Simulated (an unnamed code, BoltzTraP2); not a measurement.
# Carriers in MnO2, part 3 of 5

Wanted: the gap, valleys, effective masses and constant-relaxation-time transport of MnO2.

unnamed code; DFT LDA+U, scalar-relativistic, plane waves, PAW.

So far, gap on the ground-state mesh (eV): step 2 (a first look on a coarse mesh) 1.86; step 3 (relaxing the structure) 1.78; step 4 (tighter thresholds) 1.77. The relaxed cell has a = 2.853, c = 13.049 Å (conventional setting).

### 5. Band mesh and path

Transport needs the bands over the whole zone. They are solved at fixed density on 18×18×18 points, with empty bands.

input.yaml

```yaml
crystal:
  lattice:
    - [1.4266601996, 0.8236826503, 4.3495347885]
    - [-1.4266601996, 0.8236826503, 4.3495347885]
    - [0.0, -1.6473653006, 4.3495347885]
  atoms:
    - { symbol: Mn, position: [1.0, 0.0, 0.0], spin: 2.99 }
    - { symbol: O, position: [0.2619152263, 0.2619152263, 0.2619152263] }
    - { symbol: O, position: [0.7380847737, 0.7380847737, 0.7380847737] }
kpoints:
  mp_grid: { grid: [12, 12, 12] }
  band_path:
    path:
      - [[0.0, 0.0, 0.0], [0.5, 0.5, 0.5], [0.80942535, 0.19057465, 0.5]]
      - [[0.5, -0.19057465, 0.19057465], [0.5, 0.0, 0.0], [0.0, 0.0, 0.0], [0.34528733, -0.34528733, 0.0]]
      - [[0.65471267, 0.0, 0.34528733], [0.5, 0.0, 0.5], [0.0, 0.0, 0.0]]
    npoints: 8
hamiltonian:
  xc: lda
  hubbard: { sites: [{ species: Mn, l: d, u_eff: 3.9 }] }
scf:
  occupations: { method: gaussian, width: 0.01 }
  n_extra_bands: 9
output:
  eigenvalues: true
  populations: true
  boltztrap: { nscf_kmesh: [18, 18, 18] }
magnetization:
  spin_polarized: true
checkpoint:
  read: start.run
  write: ck
  compress: false
  write_wavefunctions: false
  write_every: 100000
```

Launch:

```bash
> dft run input.yaml --threads 2 --pin off --max-ram 5120MiB --backend cpu --events-out ev --progress --plain --runs-dir out
```

Numbers of over 12 decimals in the logs are rounded to 6 here.

Output:

```text
[...]
Crystal: 3 atoms, lattice volume = 30.667 Å³
Basis set: ecut = 420 eV, 591 PW (Γ), FFT grids on a1−a3, a2−a3, a3
Bands: 23, of which v1, the nominal top of the filled ones, is band 14 counted from 1 (13 counted from 0)
Symmetry: 12 space group operations
[...]
k-points: 189 of 1728
[...]
Stability of the state it starts from, as read at its close in the collinear treatment: not read negative (Ritz values of 1 − χ₀K, real part plus size of imaginary part, from 0.62 to 1.1, by its mixing steps under the symmetry group of the SCF that read it); its run was given moments
[...]
SCF iter   2: F=-4948.883562 eV  HF=-4948.883562 eV  |F-HF|=6.28e-11  |Δ(HF+E_count)|=   3.15e-8  Δρ=2.93e-7 (↑2.63e-7 ↓2.93e-7)  dr2=7.39e-11  dr2_m=2.03e-13  M=3.000 μB ∫|m|=3.373 μB  ethr=1.00e-12  ⟨swp⟩=5.0  Hψ=27340  notcnv=0
SCF 1 converged in 2 iterations: F = -4948.883562 eV  dr2 = 7.39e-11
[...]
NSCF: frozen V_eff on 59 k-points
[...]
SCF converged after 2 iterations
Magnetization: 3.0000 μB (15.0000 up, 12.0000 down)
Absolute magnetization: 3.3747 μB (∫|ρ↑−ρ↓|, with the PAW one-centre terms)
[...]
Per-site moments (μB) at R_I (Å): [(2.716423, 0.780733), (-0.076278, 0.780733), (-0.076278, 0.780733)]
Free energy (F): -4948.883562 eV
[...]
Internal energy: -4948.883562 eV  (E = F + TS)
E sigma→0 (E₀):  -4948.883562 eV
Fermi energy:    8.894432 eV
[...]
--- Band table (eV; the first three rows and the last of 378) ---
  k-point 0 ↑: bands = [... 10 lower, 4.3076, 7.2524, 7.2524, 7.2936, 7.7565, 11.2526, 11.2526, 15.8103, ... 5 higher]
  k-point 1 ↑: bands = [... 10 lower, 4.2147, 6.9114, 7.2942, 7.3921, 7.8478, 11.0109, 11.1921, 16.1431, ... 5 higher]
  k-point 2 ↑: bands = [... 10 lower, 3.9329, 6.4686, 7.3251, 7.3314, 7.9724, 10.4572, 11.0604, 17.0155, ... 5 higher]
  k-point 188 ↓: bands = [... 10 lower, 7.0713, 7.0713, 10.4500, 10.4500, 11.9241, 13.3253, 13.3253, 18.2269, ... 5 higher]
Occupation matrices written to <dir>
--- Löwdin populations: 3 sites ---
  site symbol       q [e]    m [muB]
     0     Mn     13.6077     3.1131
     1      O      6.6350    -0.0684
     2      O      6.6350    -0.0684
  spilling = 0.004528 (of n_electrons = 27.000000)
```

The job ended after 6.9 s (2 threads of AMD EPYC 9R45, shared host; peak memory 0.76 GiB; 13 s of CPU time).

The electronic bands at the labelled points (eV, zero at the Fermi level of the run; # counts the bands kept):

| point | up #5 | up #6 | up #7 | up #8 | down #3 | down #5 | down #6 | down #7 |
| --- | --- | --- | --- | --- | --- | --- | --- | --- |
| Γ | -1.60 | -1.14 | 2.36 | 2.36 | -1.73 | -1.20 | 1.55 | 1.55 |
| halfway | -1.69 | -1.08 | 2.38 | 2.38 | -1.96 | -1.78 | 1.55 | 1.55 |
| T | -1.74 | -1.10 | 2.41 | 2.41 | -3.00 | -1.82 | 1.56 | 1.56 |
| halfway | -1.50 | -1.31 | 1.18 | 1.93 | -3.18 | -1.66 | 2.10 | 2.15 |
| H2 | -2.16 | -1.81 | 1.39 | 1.60 | -3.65 | -2.53 | 1.94 | 2.48 |
| jump to H0 | -2.16 | -1.81 | 1.39 | 1.60 | -3.65 | -2.53 | 1.94 | 2.48 |
| halfway | -2.35 | -1.79 | 1.47 | 1.59 | -3.57 | -2.84 | 2.06 | 2.36 |
| L | -2.55 | -2.20 | 1.36 | 2.11 | -3.73 | -2.54 | 1.92 | 2.24 |
| halfway | -1.72 | -1.06 | 1.14 | 2.07 | -4.04 | -1.36 | 1.94 | 2.31 |
| Γ | -1.60 | -1.14 | 2.36 | 2.36 | -1.73 | -1.20 | 1.55 | 1.55 |
| halfway | -2.00 | -1.06 | 1.54 | 1.56 | -4.19 | -1.49 | 2.21 | 2.40 |
| S0 | -1.99 | -1.99 | 1.41 | 1.56 | -3.56 | -2.64 | 1.94 | 2.50 |
| jump to S2 | -1.99 | -1.99 | 1.41 | 1.56 | -3.56 | -2.64 | 1.94 | 2.50 |
| halfway | -2.01 | -1.98 | 1.65 | 1.86 | -4.08 | -2.16 | 1.84 | 2.29 |
| F | -2.49 | -2.07 | 1.73 | 2.27 | -3.35 | -2.10 | 1.63 | 2.25 |
| halfway | -1.77 | -1.20 | 1.43 | 2.10 | -3.98 | -1.30 | 1.86 | 2.29 |
| Γ | -1.60 | -1.14 | 2.36 | 2.36 | -1.73 | -1.20 | 1.55 | 1.55 |

No band crosses the Fermi level on this path.

### 6. Search between mesh points

An extremum need not lie on a mesh point. Small steps around each candidate give slope and curvature, and a Newton step moves towards the true extremum.

input.yaml, the sections that differ from step 5:

```yaml
kpoints:
  mp_grid: { grid: [12, 12, 12] }
output:
  eigenvalues: true
  populations: true
  eigenstates:
    kpoints:
      - [0.222222222, 0.222222222, -0.5]
      - [0.238544765, 0.205899679, -0.5]
      - [0.231646047, 0.231646047, -0.518847649]
      - [0.271985626, 0.271985626, -0.450236596]
      - [0.240427653, 0.217344092, -0.5133273]
      - [0.227100353, 0.204016791, -0.4866727]
      - [0.268952043, 0.245868482, -0.46481196]
      - [0.198575962, 0.175492401, -0.53518804]
      [... 68 more points cut here ...]
# crystal, hamiltonian, scf, magnetization, checkpoint: as in step 5
```

Output:

```text
[...]
Crystal: 3 atoms, lattice volume = 30.667 Å³
Basis set: ecut = 420 eV, 591 PW (Γ), FFT grids on a1−a3, a2−a3, a3
Bands: 23, of which v1, the nominal top of the filled ones, is band 14 counted from 1 (13 counted from 0)
Symmetry: 12 space group operations
[...]
k-points: 189 of 1728
[...]
SCF iter   2: F=-4948.883562 eV  HF=-4948.883562 eV  |F-HF|=6.28e-11  |Δ(HF+E_count)|=   3.15e-8  Δρ=2.93e-7 (↑2.63e-7 ↓2.93e-7)  dr2=7.39e-11  dr2_m=2.03e-13  M=3.000 μB ∫|m|=3.373 μB  ethr=1.00e-12  ⟨swp⟩=5.0  Hψ=27340  notcnv=0
SCF 1 converged in 2 iterations: F = -4948.883562 eV  dr2 = 7.39e-11
[...]
SCF converged after 2 iterations
Magnetization: 3.0000 μB (15.0000 up, 12.0000 down)
Absolute magnetization: 3.3747 μB (∫|ρ↑−ρ↓|, with the PAW one-centre terms)
[...]
Per-site moments (μB) at R_I (Å): [(2.716423, 0.780733), (-0.076278, 0.780733), (-0.076278, 0.780733)]
Free energy (F): -4948.883562 eV
[...]
Internal energy: -4948.883562 eV  (E = F + TS)
E sigma→0 (E₀):  -4948.883562 eV
Fermi energy:    8.894432 eV
[...]
--- Band table (eV; the first three rows and the last of 378) ---
  k-point 0 ↑: bands = [... 10 lower, 4.3076, 7.2524, 7.2524, 7.2936, 7.7565, 11.2526, 11.2526, 15.8103, ... 5 higher]
  k-point 1 ↑: bands = [... 10 lower, 4.2147, 6.9114, 7.2942, 7.3921, 7.8478, 11.0109, 11.1921, 16.1431, ... 5 higher]
  k-point 2 ↑: bands = [... 10 lower, 3.9329, 6.4686, 7.3251, 7.3314, 7.9724, 10.4572, 11.0604, 17.0155, ... 5 higher]
  k-point 188 ↓: bands = [... 10 lower, 7.0713, 7.0713, 10.4500, 10.4500, 11.9241, 13.3253, 13.3253, 18.2269, ... 5 higher]
Occupation matrices written to <dir>
--- Löwdin populations: 3 sites ---
  site symbol       q [e]    m [muB]
     0     Mn     13.6077     3.1131
     1      O      6.6350    -0.0684
     2      O      6.6350    -0.0684
  spilling = 0.004528 (of n_electrons = 27.000000)
```

Run time: 2.7 s. Hardware: 2 threads; peak memory 0.56 GiB; 4.9 s of CPU time.

The cell carries a net spin moment of 3.00 μB and an absolute one of 3.37 μB.

### 7. Search between mesh points

input.yaml, the sections that differ from step 6:

```yaml
output:
  eigenvalues: true
  populations: true
  eigenstates:
    kpoints:
      - [0.215146432, 0.215146432, -0.492529688]
      - [0.220587279, 0.209705584, -0.492529688]
      - [0.218287707, 0.218287707, -0.498812238]
      - [0.231734233, 0.231734233, -0.475941886]
      - [0.221214909, 0.213520388, -0.496972121]
      - [0.216772475, 0.209077955, -0.488087254]
      - [0.230723039, 0.223028518, -0.480800341]
      - [0.207264345, 0.199569825, -0.504259035]
      [... 68 more points cut here ...]
# crystal, kpoints, hamiltonian, scf, magnetization, checkpoint: as in step 6
```

Output:

```text
[...]
Crystal: 3 atoms, lattice volume = 30.667 Å³
Basis set: ecut = 420 eV, 591 PW (Γ), FFT grids on a1−a3, a2−a3, a3
Bands: 23, of which v1, the nominal top of the filled ones, is band 14 counted from 1 (13 counted from 0)
Symmetry: 12 space group operations
[...]
k-points: 189 of 1728
[...]
k-point 2 ↑: bands = [... 10 lower, 3.9329, 6.4686, 7.3251, 7.3314, 7.9724, 10.4572, 11.0604, 17.0155, ... 5 higher]
  k-point 188 ↓: bands = [... 10 lower, 7.0713, 7.0713, 10.4500, 10.4500, 11.9241, 13.3253, 13.3253, 18.2269, ... 5 higher]
Occupation matrices written to <dir>
--- Löwdin populations: 3 sites ---
  site symbol       q [e]    m [muB]
     0     Mn     13.6077     3.1131
     1      O      6.6350    -0.0684
     2      O      6.6350    -0.0684
  spilling = 0.004528 (of n_electrons = 27.000000)
[key lines of the parts left out:]
SCF converged after 2 iterations
Magnetization: 3.0000 μB (15.0000 up, 12.0000 down)
Free energy (F): -4948.883562 eV
Fermi energy:    8.894432 eV
```

The job ended after 2.7 s (2 threads; peak memory 0.56 GiB; 5 s of CPU time).

The cell carries a net spin moment of 3.00 μB and an absolute one of 3.37 μB.

### 8. Curvature at the band edges

The curvature is taken from levels at small steps around each extremum, in 13 directions and at two step lengths.

input.yaml, the sections that differ from step 7:

```yaml
output:
  eigenvalues: true
  populations: true
  eigenstates:
    kpoints:
      - [0.214497968, 0.214497968, -0.493070684]
      - [0.216314448, 0.212681488, -0.493070684]
      - [0.215546713, 0.215546713, -0.495168175]
      - [0.220035968, 0.220035968, -0.487532684]
      - [0.216523988, 0.213955097, -0.494553834]
      - [0.215040838, 0.212471947, -0.491587534]
      - [0.21969837, 0.21712948, -0.489154727]
      - [0.211866456, 0.209297565, -0.496986641]
      [... 257 more points cut here ...]
# crystal, kpoints, hamiltonian, scf, magnetization, checkpoint: as in step 7
```

Output:

```text
[...]
Crystal: 3 atoms, lattice volume = 30.667 Å³
Basis set: ecut = 420 eV, 591 PW (Γ), FFT grids on a1−a3, a2−a3, a3
Bands: 23, of which v1, the nominal top of the filled ones, is band 14 counted from 1 (13 counted from 0)
Symmetry: 12 space group operations
[...]
k-points: 189 of 1728
[...]
SCF iter   2: F=-4948.883562 eV  HF=-4948.883562 eV  |F-HF|=6.28e-11  |Δ(HF+E_count)|=   3.15e-8  Δρ=2.93e-7 (↑2.63e-7 ↓2.93e-7)  dr2=7.39e-11  dr2_m=2.03e-13  M=3.000 μB ∫|m|=3.373 μB  ethr=1.00e-12  ⟨swp⟩=5.0  Hψ=27340  notcnv=0
SCF 1 converged in 2 iterations: F = -4948.883562 eV  dr2 = 7.39e-11
[...]
SCF converged after 2 iterations
Magnetization: 3.0000 μB (15.0000 up, 12.0000 down)
Absolute magnetization: 3.3747 μB (∫|ρ↑−ρ↓|, with the PAW one-centre terms)
[...]
Per-site moments (μB) at R_I (Å): [(2.716423, 0.780733), (-0.076278, 0.780733), (-0.076278, 0.780733)]
Free energy (F): -4948.883562 eV
[...]
Internal energy: -4948.883562 eV  (E = F + TS)
E sigma→0 (E₀):  -4948.883562 eV
Fermi energy:    8.894432 eV
[...]
--- Band table (eV; the first three rows and the last of 378) ---
  k-point 0 ↑: bands = [... 10 lower, 4.3076, 7.2524, 7.2524, 7.2936, 7.7565, 11.2526, 11.2526, 15.8103, ... 5 higher]
  k-point 1 ↑: bands = [... 10 lower, 4.2147, 6.9114, 7.2942, 7.3921, 7.8478, 11.0109, 11.1921, 16.1431, ... 5 higher]
  k-point 2 ↑: bands = [... 10 lower, 3.9329, 6.4686, 7.3251, 7.3314, 7.9724, 10.4572, 11.0604, 17.0155, ... 5 higher]
  k-point 188 ↓: bands = [... 10 lower, 7.0713, 7.0713, 10.4500, 10.4500, 11.9241, 13.3253, 13.3253, 18.2269, ... 5 higher]
Occupation matrices written to <dir>
--- Löwdin populations: 3 sites ---
  site symbol       q [e]    m [muB]
     0     Mn     13.6077     3.1131
     1      O      6.6350    -0.0684
     2      O      6.6350    -0.0684
  spilling = 0.004528 (of n_electrons = 27.000000)
```

It took 4 s on 2 threads; peak memory 0.53 GiB.

Numbers from this step:

| Quantity | Value |
| --- | --- |
| gap | 1.694 eV |
| least direct gap at the extrema | 1.965 eV |

Principal masses from central differences at 0.008 and 0.03 1/Å; none where several bands meet, where no mass tensor could be fitted or where the gap at the point is too small for a parabola. Band extrema:

```
      band             point      k1      k2       k3  valleys in the zone  degeneracy  E - E_VBM (eV)  direct gap there (eV)  m1 (m_e)  m2 (m_e)  m3 (m_e)  DOS mass of one valley (m_e)  conductivity mass (m_e)  non-parabolicity (1/eV)
conduction  (0.21,0.21,0.51)  0.2145  0.2145  -0.4931                    6           1           1.694                  1.965     0.549      1.05      1.08                         0.851                    0.809                        -
conduction        Γ-S_0 0.76       0  0.2639  -0.2639                    6           1           2.143                  2.809      1.07      2.22      2.58                          1.83                      1.7                        -
conduction                 Γ       0       0        0                    1           2           2.436                  2.691         -         -         -                             -                        -                        -
   valence  (0.24,0.24,0.39)  0.2446  0.2446   0.3905                    6           1               0                  2.528      1.51      10.1      12.8                           5.8                     3.58                        -
   valence  (0.12,0.25,0.04)  0.1155  0.2492   0.0428                   12           1         -0.0193                  2.418      1.74      4.51      29.1                          6.11                     3.61                        -
```

Cartesian directions of the cell. Directional masses, by row:

```
      band             point  branch from the edge  offset from the edge (eV)  m along 100 (m_e)  m along 010 (m_e)  m along 001 (m_e)  m along 110 (m_e)  m along 101 (m_e)  m along 011 (m_e)  m along 111 (m_e)
conduction  (0.21,0.21,0.51)                     1                          0               1.06               0.56               1.06              0.717               1.06              0.672               0.76
conduction        Γ-S_0 0.76                     1                          0               1.29               1.95               2.08               1.15               1.37               1.79               1.19
conduction                 Γ                     1                          0               1.38               1.38                  -               1.38               2.79               2.56               2.15
conduction                 Γ                     2                          0               1.01               1.01                  -               1.01               1.99               2.12               1.46
   valence  (0.24,0.24,0.39)                     1                          0               9.19               1.58               7.67               2.81               9.04               4.62                5.8
   valence  (0.12,0.25,0.04)                     1                          0               3.17               2.58               7.33               5.72                4.6               2.36               4.19
```

The refined gap is 1.694 eV, 81 meV under the value on the ground-state mesh, which misses an extremum.

(Continued in part 4 of 5.)

[Launcher and loader lines and one remark on files are left out of these logs.]

[Logs are printed without paths, hosts, clocks, repeated set-up lines and the standing remarks that a program may print on its own settings, such as how far it seeks lower states.]

[Hosts, paths, dates, database ids (printed as entryN), source tags and the programs' standing remarks are cut or masked in the printed files.]
